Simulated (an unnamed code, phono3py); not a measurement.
Entries from a set of simulations; values are calculated unless marked as measured.

**Heat carried by phonons in BAs (F-43m)**

The structure is cubic, space group F-43m (No. 216). Conventional cell: a = 4.732 Å, b = 4.732 Å, c = 4.732 Å, α = 90.00°, β = 90.00°, γ = 90.00°. Nearest to B lie 4 As at 2.05 Å. Nearest to As lie 4 B at 2.05 Å. Farther neighbours are not listed.

* method: DFT LDA, scalar-relativistic, plane waves, PAW
* program: unnamed code
* settings of one run: cutoff 420 eV, 6×6×6 k-mesh, fixed occupations, third order supercell 3×3×3, pair cutoff 3.496 Å, distances inside cutoff 2, atoms in the supercell 54, q-mesh of the transport sums 23×23×23, isotopes natural, dipole term asked on, 6×6×6 q-mesh
* cost: 6 runs, 22 min in all on 8 threads of Arm Neoverse V1, shared host (the runs of this entry)
* notes: The program’s warnings: phonon interpolation lacks quadrupole term and rigid motions undeclared. The first rung (16 atoms, cutoff 2.20 Å) gave 1018 W/(m K) by relaxation time for 0.19 times the cost of the last; short cutoffs miss scattering channels and can err either way, and the meshes changed too. A measured thermal conductivity near room temperature is 1160 W/m/K (arxiv:1910.02152); the calculated 2440 W/m/K differs by +110 %. The relaxed cell is 3 % smaller in volume than the database cell, which stiffens most phonons and usually raises κ; no run here tested that. Four-phonon, defect and boundary scattering, which are left out, would lower the calculated value; thermal expansion is left out too. The conductivities include the coherence part between close branches; the shares for grains, isotopes, branches and paths are of the relaxation-time populations alone. Cubic couplings among atoms farther apart than the pair cutoff are dropped, and neither the cutoff nor the q-mesh was shown to be converged here.
* highest frequency: 741.1 cm⁻¹
* Debye temperature from the second moment: 936 K
* κ at 300 K (relaxation time): 1480 W/m/K
* mean free path at half of κ: 1630 nm
* share of κ above the three lowest branches: 0

The lattice of BAs conducts 1480 W/(m K) at 300 K by LDA (mean over directions, relaxation-time solution). The full solution on the same constants gives 2440. Above 300 K the relaxation-time κ falls as T^-0.86.

[Hosts, paths, dates, database ids (printed as entryN), source tags and the programs' standing remarks are cut or masked in the printed files.]

[A step with changed settings may run another functional than the one named; its input shows which.]
